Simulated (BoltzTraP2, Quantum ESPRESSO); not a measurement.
# NiO2: deformation potentials from strained cells

What does a small strain do to the gap and valleys of NiO2? The cell was relaxed beforehand at this level; its volume lies 2.4 % over that of the starting entry.

Main program and level: Quantum ESPRESSO 7.5; DFT PBEsol, scalar-relativistic, plane waves, PseudoDojo norm-conserving pseudopotentials.

Report form: the programs' logs are mostly left out.

## (1) Set-up

Symmetry: P-3m1, No. 164, trigonal system. Conventional cell: a = 2.785 Å, b = 2.785 Å, c = 4.777 Å, α = 90.00°, β = 90.00°, γ = 120.00°. Ni has 6 O at 1.86 Å nearest. Nearest to O lie 3 Ni at 1.86 Å. Farther neighbours and most contacts between anions are not listed.

## (2) Ground state

The self-consistent density of the unstrained cell, on which its band runs build.

scf.in

```
 &control
    calculation='scf',
    prefix='x',
    outdir='./tmp',
    pseudo_dir='./pseudo',
    tprnfor=.true.,
    tstress=.true.,
 /
 &system
    ibrav=0,
    nat=3,
    ntyp=2,
    ecutwfc=98.0,
    occupations='fixed',
    nbnd=17,
 /
 &electrons
    conv_thr=1.0d-12,
    mixing_beta=0.7,
    electron_maxstep=100,
 /
ATOMIC_SPECIES
 Ni     58.6934  Ni.upf
 O      15.9990  O.upf
CELL_PARAMETERS angstrom
     2.785240992    0.000000000    0.000000000
    -1.392620497    2.412089455    0.000000000
     0.000000000    0.000000000    4.777265325
ATOMIC_POSITIONS crystal
 Ni     0.000000000   0.000000000   0.500000000
 O      0.666666667   0.333333333   0.694833100
 O      0.333333333   0.666666667   0.305166900
K_POINTS automatic
 12 12 6 0 0 0
```

Started as:

```bash
> OMP_NUM_THREADS=1 mpirun -n 4 pw.x -nk 4 -in scf.in > scf.out
```

It took 24 s on 4 MPI ranks of Arm Neoverse V2, shared host; peak memory 0.09 GiB.

This run has no spin polarisation, although Ni can carry a moment.

This step gave:

```
free energy                  : -5456.9603 eV
energy per atom              : -1818.9868 eV
volume per atom              : 10.70 Å³
pressure                     : 0.04700 GPa
gap on the ground-state mesh : 0.9319 eV
```

At this level the gap is 0.93 eV on the k-mesh of the self-consistent run, which can miss the band edges.

## (3) Curvature at the band edges

The curvature is taken from levels at small steps around each extremum, in 13 directions and at two step lengths.

bands.in

```
 &control
  verbosity = 'high'
    calculation='bands',
    prefix='x',
    outdir='./tmp',
    pseudo_dir='./pseudo',
 /
 &system
  nbnd = 24
    ibrav=0,
    nat=3,
    ntyp=2,
    ecutwfc=98.0,
    occupations='fixed',
 /
 &electrons
  diago_full_acc = .true.
  diago_thr_init = 1.0d-9
    conv_thr=1.0d-12,
    mixing_beta=0.7,
    electron_maxstep=100,
 /
ATOMIC_SPECIES
 Ni     58.6934  Ni.upf
 O      15.9990  O.upf
CELL_PARAMETERS angstrom
     2.785240992    0.000000000    0.000000000
    -1.392620497    2.412089455    0.000000000
     0.000000000    0.000000000    4.777265325
ATOMIC_POSITIONS crystal
 Ni     0.000000000   0.000000000   0.500000000
 O      0.666666667   0.333333333   0.694833100
 O      0.333333333   0.666666667   0.305166900
K_POINTS crystal
 159
   0.000000000  0.275806712 -0.304875048 1
   0.017731395  0.266941014 -0.304875048 1
   0.000000000  0.291162550 -0.304875048 1
   0.000000000  0.275806712 -0.274462032 1
   0.012537990  0.280395934 -0.304875048 1
   0.012537990  0.258679499 -0.304875048 1
   0.012537990  0.269537717 -0.283369798 1
   0.012537990  0.269537717 -0.326380297 1
      [... 151 more points cut here ...]
```

Started as:

```bash
> OMP_NUM_THREADS=1 mpirun -n 4 pw.x -nk 4 -in bands.in > bands.out
```

The job ended after 19 s (4 MPI ranks; peak memory 0.09 GiB).

This step gave:

```yaml
gap: 0.8886 eV
least_direct_gap_at_the_extrema: 1.219 eV
```

Principal masses from central differences at 0.008 and 0.03 1/Å; none where several bands meet, where no mass tensor could be fitted or where the gap at the point is too small for a parabola; 0.04 and 0.08 1/Å away from Γ, where the plane-wave count jumps with k. Band extrema:

```
      band           point      k1      k2       k3  valleys in the zone  degeneracy  E - E_VBM (eV)  direct gap there (eV)  m1 (m_e)  m2 (m_e)  m3 (m_e)  DOS mass of one valley (m_e)  conductivity mass (m_e)  non-parabolicity (1/eV)
conduction   (0,0.28,-0.3)       0  0.2758  -0.3049                    6           1          0.8886                  1.219     0.576       1.5      1.59                          1.11                    0.989                        -
conduction        Γ-K 0.87  0.2906  0.2906        0                    6           1           1.295                   1.84      1.03      6.92      7.75                          3.81                     2.41                        -
   valence  (0,0.12,-0.48)       0  0.1204  -0.4818                    6           1               0                  1.745         -         -         -                             -                        -                        -
```

The refined gap is 0.889 eV, 43 meV under the value on the ground-state mesh, which misses an extremum.

## (4) Ground state of the strained cell: uniform, +1 %

Uniform scaling of the cell gives the volume potentials and the stiffness against it.

The cell differs from the one that the last finished run ended in (a 2.785 → 2.813 Å, b 2.785 → 2.813 Å, c 4.777 → 4.825 Å).

relax.in

```
 &control
    calculation='relax',
    prefix='x',
    outdir='./tmp',
    pseudo_dir='./pseudo',
    tprnfor=.true.,
    tstress=.true.,
    forc_conv_thr=2.0d-05,
    etot_conv_thr=1.0d-07,
    nstep=40,
 /
 &system
    ibrav=0,
    nat=3,
    ntyp=2,
    ecutwfc=98.0,
    occupations='fixed',
    nbnd=17,
 /
 &electrons
    conv_thr=1.0d-10,
    mixing_beta=0.7,
    electron_maxstep=100,
 /
 &ions
 /
ATOMIC_SPECIES
 Ni     58.6934  Ni.upf
 O      15.9990  O.upf
CELL_PARAMETERS angstrom
     2.813093402    0.000000000    0.000000000
    -1.406546702    2.436210349    0.000000000
     0.000000000    0.000000000    4.825037978
ATOMIC_POSITIONS crystal
 Ni     0.000000000   0.000000000   0.500000000
 O      0.666666667   0.333333333   0.694833100
 O      0.333333333   0.666666667   0.305166900
K_POINTS automatic
 9 9 4 0 0 0
```

Started as:

```bash
> OMP_NUM_THREADS=1 mpirun -n 4 pw.x -nk 4 -in relax.in > relax.out
```

It took 35 s on 4 MPI ranks; peak memory 0.16 GiB; 2.3 min of CPU time.

Relaxation path:

```
step  energy less that of the first step (eV)  largest force (eV/Å)
   1                                   0.0000                0.4047
   2                                  -0.0055                0.2542
   3                                  -0.0086                0.0858
   4                                  -0.0090                0.0011
   5                                  -0.0090                0.0000
```

The atoms that moved most (Å):

```
atom     dx     dy      dz  length
  O2  0.000  0.000  -0.022   0.022
  O3  0.000  0.000   0.022   0.022
```

The relaxed structure:

```
CELL_PARAMETERS angstrom
2.81309 0.00000 0.00000
-1.40655 2.43621 0.00000
0.00000 0.00000 4.82504
ATOMIC_POSITIONS crystal
Ni 0.00000 0.00000 0.50000
O 0.66667 0.33333 0.69025
O 0.33333 0.66667 0.30975
```

A gap read on the k-mesh alone can miss the band edges.

The relaxation ends 3.0 meV an atom lower, with a largest force of 1.8e-5 eV/Å.

## (5) Strained cell: uniform, +1 %

The levels at the band extrema in this cell.

bands.in

```
 &control
  verbosity = 'high'
    calculation='bands',
    prefix='x',
    outdir='./tmp',
    pseudo_dir='./pseudo',
 /
 &system
  nbnd = 21
    ibrav=0,
    nat=3,
    ntyp=2,
    ecutwfc=98.0,
    occupations='fixed',
 /
 &electrons
  diago_full_acc = .true.
  diago_thr_init = 1.0d-9
    conv_thr=1.0d-10,
    mixing_beta=0.7,
    electron_maxstep=100,
 /
 ATOMIC_SPECIES
 Ni     58.6934  Ni.upf
 O      15.9990  O.upf
CELL_PARAMETERS angstrom
     2.813093402    0.000000000    0.000000000
    -1.406546702    2.436210349    0.000000000
     0.000000000    0.000000000    4.825037978
ATOMIC_POSITIONS crystal
 Ni     0.000000000   0.000000000   0.500000000
 O      0.666666667   0.333333333   0.690252592
 O      0.333333333   0.666666667   0.309747408
K_POINTS crystal
 9
  -0.275806712  0.275806712  0.304875048 1
   0.000000000 -0.275806712  0.304875048 1
  -0.275806712  0.000000000 -0.304875048 1
   0.418813460  0.290593270  0.000000000 1
  -0.290593270 -0.290593270  0.000000000 1
  -0.290593270 -0.418813460  0.000000000 1
  -0.120380138  0.120380138  0.481811939 1
   0.000000000 -0.120380138  0.481811939 1
  -0.120380138  0.000000000 -0.481811939 1
```

Started as:

```bash
> OMP_NUM_THREADS=1 mpirun -n 4 pw.x -nk 4 -in bands.in > bands.out
```

It took 2 s on 4 MPI ranks; peak memory 0.16 GiB; 7.8 s of CPU time.

From the highest filled level of the list; bands 1 to 15 are filled. Levels at the listed points:

```
     k1       k2       k3  band 13 (eV)  band 14 (eV)  band 15 (eV)  band 16 (eV)  band 17 (eV)  band 18 (eV)
-0.2758   0.2758   0.3049       -0.9689       -0.8979        -0.348        0.8622         1.926         10.46
      0  -0.2758   0.3049       -0.9689       -0.8979        -0.348        0.8622         1.926         10.46
-0.2758        0  -0.3049       -0.9689       -0.8979        -0.348        0.8622         1.926         10.46
 0.4188   0.2906        0        -1.756        -1.004       -0.5576         1.283         1.358         13.14
-0.2906  -0.2906        0        -1.756        -1.004       -0.5576         1.283         1.358         13.14
-0.2906  -0.4188        0        -1.756        -1.004       -0.5576         1.283         1.358         13.14
-0.1204   0.1204   0.4818        -1.337       -0.9871             0         1.718         2.074         9.661
      0  -0.1204   0.4818        -1.337       -0.9871             0         1.718         2.074         9.661
-0.1204        0  -0.4818        -1.337       -0.9871             0         1.718         2.074         9.661
```

## (6) Ground state of the strained cell: uniform, -1 %

The opposite sign, so that central differences cancel the even orders.

The cell differs from the one that the last finished run ended in (a 2.813 → 2.757 Å, b 2.813 → 2.757 Å, c 4.825 → 4.729 Å).

relax.in, as its differences from that of step 4:

```diff
@@ -30,5 +30,5 @@
 CELL_PARAMETERS angstrom
-     2.813093402    0.000000000    0.000000000
-    -1.406546702    2.436210349    0.000000000
-     0.000000000    0.000000000    4.825037978
+     2.757388582    0.000000000    0.000000000
+    -1.378694292    2.387968560    0.000000000
+     0.000000000    0.000000000    4.729492672
 ATOMIC_POSITIONS crystal
```

Started as:

```bash
> OMP_NUM_THREADS=1 mpirun -n 4 pw.x -nk 4 -in relax.in > relax.out
```

Wall time 34 s (4 MPI ranks); peak memory 0.16 GiB; 2.2 min of CPU time.

Relaxation path:

```
step  energy less that of the first step (eV)  largest force (eV/Å)
   1                                   0.0000                0.4486
   2                                  -0.0065                0.2596
   3                                  -0.0097                0.0558
   4                                  -0.0099                0.0008
   5                                  -0.0099                0.0005
```

The atoms that moved most (Å):

```
atom     dx     dy      dz  length
  O2  0.000  0.000   0.022   0.022
  O3  0.000  0.000  -0.022   0.022
```

Final coordinates:

```xyz
3
Lattice="2.7574 0.0000 0.0000 -1.3787 2.3880 0.0000 0.0000 0.0000 4.7295" Properties=species:S:1:pos:R:3 pbc="T T T"
Ni    0.0000    0.0000    2.3647
O     1.3787    0.7960    3.3084
O     0.0000    1.5920    1.4211
```

The relaxation ends 3.3 meV an atom lower, with a largest force of 4.5e-4 eV/Å.

## (7) Strained cell: uniform, -1 %

bands.in, as its differences from that of step 5:

```diff
@@ -26,9 +26,9 @@
 CELL_PARAMETERS angstrom
-     2.813093402    0.000000000    0.000000000
-    -1.406546702    2.436210349    0.000000000
-     0.000000000    0.000000000    4.825037978
+     2.757388582    0.000000000    0.000000000
+    -1.378694292    2.387968560    0.000000000
+     0.000000000    0.000000000    4.729492672
 ATOMIC_POSITIONS crystal
  Ni     0.000000000   0.000000000   0.500000000
- O      0.666666667   0.333333333   0.690252592
- O      0.333333333   0.666666667   0.309747408
+ O      0.666666667   0.333333333   0.699523605
+ O      0.333333333   0.666666667   0.300476395
 K_POINTS crystal
```

Started as:

```bash
> OMP_NUM_THREADS=1 mpirun -n 4 pw.x -nk 4 -in bands.in > bands.out
```

Elapsed: 1.9 s, on 4 MPI ranks; peak memory 0.16 GiB.

From the highest filled level of the list; bands 1 to 15 are filled. Levels at the listed points:

```
     k1       k2       k3  band 13 (eV)  band 14 (eV)  band 15 (eV)  band 16 (eV)  band 17 (eV)  band 18 (eV)
-0.2758   0.2758   0.3049        -1.045       -0.9015        -0.309        0.9134         1.979         10.98
      0  -0.2758   0.3049        -1.045       -0.9015        -0.309        0.9134         1.979         10.98
-0.2758        0  -0.3049        -1.045       -0.9015        -0.309        0.9134         1.979         10.98
 0.4188   0.2906        0        -1.761       -0.9986       -0.5305         1.304         1.448         13.61
-0.2906  -0.2906        0        -1.761       -0.9986       -0.5305         1.304         1.448         13.61
-0.2906  -0.4188        0        -1.761       -0.9986       -0.5305         1.304         1.448         13.61
-0.1204   0.1204   0.4818        -1.374       -0.9351             0          1.77         2.146          10.2
      0  -0.1204   0.4818        -1.374       -0.9351             0          1.77         2.146          10.2
-0.1204        0  -0.4818        -1.374       -0.9351             0          1.77         2.146          10.2
```

## (8) Ground state of the strained cell: along x, +1 %

A stretch along x gives the potentials and stresses for that axis.

The cell differs from the one that the last finished run ended in (a 2.757 → 2.813 Å, b 2.757 → 2.792 Å, c 4.729 → 4.777 Å, γ 120.0 → 120.2°).

relax.in, as its differences from that of step 6:

```diff
@@ -30,5 +30,5 @@
 CELL_PARAMETERS angstrom
-     2.757388582    0.000000000    0.000000000
-    -1.378694292    2.387968560    0.000000000
-     0.000000000    0.000000000    4.729492672
+     2.813093402    0.000000000    0.000000000
+    -1.406546702    2.412089455    0.000000000
+     0.000000000    0.000000000    4.777265325
 ATOMIC_POSITIONS crystal
```

Started as:

```bash
> OMP_NUM_THREADS=1 mpirun -n 4 pw.x -nk 4 -in relax.in > relax.out
```

It took 97 s on 4 MPI ranks; peak memory 0.16 GiB; 6.4 min of CPU time.

Step by step:

```
step  energy less that of the first step (eV)  largest force (eV/Å)
   1                                   0.0000                0.1285
   2                                  -0.0006                0.0807
   3                                  -0.0009                0.0287
   4                                  -0.0009                0.0055
   5                                  -0.0009                0.0037
   6                                  -0.0009                0.0018
   7                                  -0.0009                0.0000
```

The relaxed structure:

```cif
data_structure
_symmetry_space_group_name_H-M 'P 1'
_symmetry_Int_Tables_number 1
_cell_length_a 2.8131
_cell_length_b 2.7922
_cell_length_c 4.7773
_cell_angle_alpha 90.000
_cell_angle_beta 90.000
_cell_angle_gamma 120.247
_cell_volume 32.42
loop_
_atom_site_label
_atom_site_type_symbol
_atom_site_fract_x
_atom_site_fract_y
_atom_site_fract_z
_atom_site_occupancy
Ni1 Ni 0.00000 0.00000 0.50000 1
O2 O 0.66600 0.33199 0.69349 1
O3 O 0.33400 0.66801 0.30651 1
```

First to last step the energy falls by 0.001 eV; the largest move, 0.007 Å, is that of O3 and 1 other atom alike.

## (9) Strained cell: along x, +1 %

bands.in, as its differences from that of step 7:

```diff
@@ -26,9 +26,9 @@
 CELL_PARAMETERS angstrom
-     2.757388582    0.000000000    0.000000000
-    -1.378694292    2.387968560    0.000000000
-     0.000000000    0.000000000    4.729492672
+     2.813093402    0.000000000    0.000000000
+    -1.406546702    2.412089455    0.000000000
+     0.000000000    0.000000000    4.777265325
 ATOMIC_POSITIONS crystal
  Ni     0.000000000   0.000000000   0.500000000
- O      0.666666667   0.333333333   0.699523605
- O      0.333333333   0.666666667   0.300476395
+ O      0.665996882   0.331993764   0.693492990
+ O      0.334003118   0.668006236   0.306507010
 K_POINTS crystal
```

Started as:

```bash
> OMP_NUM_THREADS=1 mpirun -n 4 pw.x -nk 4 -in bands.in > bands.out
```

Wall time 2 s (4 MPI ranks); peak memory 0.16 GiB; 7.9 s of CPU time.

From the highest filled level of the list; bands 1 to 15 are filled. Levels at the listed points:

```
     k1       k2       k3  band 13 (eV)  band 14 (eV)  band 15 (eV)  band 16 (eV)  band 17 (eV)  band 18 (eV)
-0.2758   0.2758   0.3049       -0.9641       -0.9274       -0.3547        0.8578         1.938          10.6
      0  -0.2758   0.3049       -0.9658       -0.9459        -0.314         0.878         1.922         10.62
-0.2758        0  -0.3049       -0.9641       -0.9274       -0.3547        0.8578         1.938          10.6
 0.4188   0.2906        0        -1.776        -1.014       -0.5541         1.297         1.344         13.22
-0.2906  -0.2906        0        -1.762        -1.008       -0.5567         1.268         1.385         13.28
-0.2906  -0.4188        0        -1.762        -1.008       -0.5567         1.268         1.385         13.28
-0.1204   0.1204   0.4818         -1.37       -0.9731       -0.0038         1.722          2.09         9.815
      0  -0.1204   0.4818        -1.333       -0.9978             0         1.732         2.079          9.82
-0.1204        0  -0.4818         -1.37       -0.9731       -0.0038         1.722          2.09         9.815
```

## (10) Ground state of the strained cell: along x, -1 %

The cell differs from the one that the last finished run ended in (a 2.813 → 2.757 Å, b 2.792 → 2.778 Å, γ 120.2 → 119.8°).

relax.in, as its differences from that of step 8:

```diff
@@ -30,4 +30,4 @@
 CELL_PARAMETERS angstrom
-     2.813093402    0.000000000    0.000000000
-    -1.406546702    2.412089455    0.000000000
+     2.757388582    0.000000000    0.000000000
+    -1.378694292    2.412089455    0.000000000
      0.000000000    0.000000000    4.777265325
```

Started as:

```bash
> OMP_NUM_THREADS=1 mpirun -n 4 pw.x -nk 4 -in relax.in > relax.out
```

Run time: 98 s. Hardware: 4 MPI ranks; peak memory 0.16 GiB; 6.5 min of CPU time.

The steps of the relaxation:

```
step  energy less that of the first step (eV)  largest force (eV/Å)
   1                                   0.0000                0.1387
   2                                  -0.0006                0.0843
   3                                  -0.0010                0.0261
   4                                  -0.0010                0.0059
   5                                  -0.0010                0.0040
   6                                  -0.0010                0.0017
   7                                  -0.0010                0.0000
```

Final coordinates:

```xyz
3
Lattice="2.7574 0.0000 0.0000 -1.3787 2.4121 0.0000 0.0000 0.0000 4.7773" Properties=species:S:1:pos:R:3 pbc="T T T"
Ni    0.0000    0.0000    2.3886
O     1.3787    0.8076    3.3259
O     0.0000    1.6045    1.4514
```

The relaxation ends 0.3 meV an atom lower, with a largest force of 2.5e-5 eV/Å.

## (11) Strained cell: along x, -1 %

bands.in, as its differences from that of step 9:

```diff
@@ -26,4 +26,4 @@
 CELL_PARAMETERS angstrom
-     2.813093402    0.000000000    0.000000000
-    -1.406546702    2.412089455    0.000000000
+     2.757388582    0.000000000    0.000000000
+    -1.378694292    2.412089455    0.000000000
      0.000000000    0.000000000    4.777265325
@@ -31,4 +31,4 @@
  Ni     0.000000000   0.000000000   0.500000000
- O      0.665996882   0.331993764   0.693492990
- O      0.334003118   0.668006236   0.306507010
+ O      0.667408065   0.334816129   0.696195558
+ O      0.332591935   0.665183871   0.303804442
 K_POINTS crystal
```

Started as:

```bash
> OMP_NUM_THREADS=1 mpirun -n 4 pw.x -nk 4 -in bands.in > bands.out
```

Wall time 2 s (4 MPI ranks); peak memory 0.16 GiB; 7.5 s of CPU time.

From the highest filled level of the list; bands 1 to 15 are filled. Levels at the listed points:

```
     k1       k2       k3  band 13 (eV)  band 14 (eV)  band 15 (eV)  band 16 (eV)  band 17 (eV)  band 18 (eV)
-0.2758   0.2758   0.3049        -1.009       -0.9178       -0.3086        0.9158         1.967         10.83
      0  -0.2758   0.3049       -0.9993       -0.9064       -0.3465        0.8952         1.981          10.8
-0.2758        0  -0.3049        -1.009       -0.9178       -0.3086        0.9158         1.967         10.83
 0.4188   0.2906        0        -1.749       -0.9904         -0.54         1.289         1.459         13.53
-0.2906  -0.2906        0        -1.763            -1       -0.5348         1.315          1.42         13.47
-0.2906  -0.4188        0        -1.763            -1       -0.5348         1.315          1.42         13.47
-0.1204   0.1204   0.4818        -1.351       -0.9535             0         1.764         2.128         10.03
      0  -0.1204   0.4818        -1.387       -0.9263       -0.0038         1.754         2.138         10.02
-0.1204        0  -0.4818        -1.351       -0.9535             0         1.764         2.128         10.03
```

(Part 1 of 2 ends here.)

[Launcher and loader lines and one remark on files are left out of these logs.]

[Logs are printed without paths, hosts, clocks, repeated set-up lines and the standing remarks that a program may print on its own settings, such as how far it seeks lower states.]

[Hosts, paths, dates, database ids (printed as entryN), source tags and the programs' standing remarks are cut or masked in the printed files.]
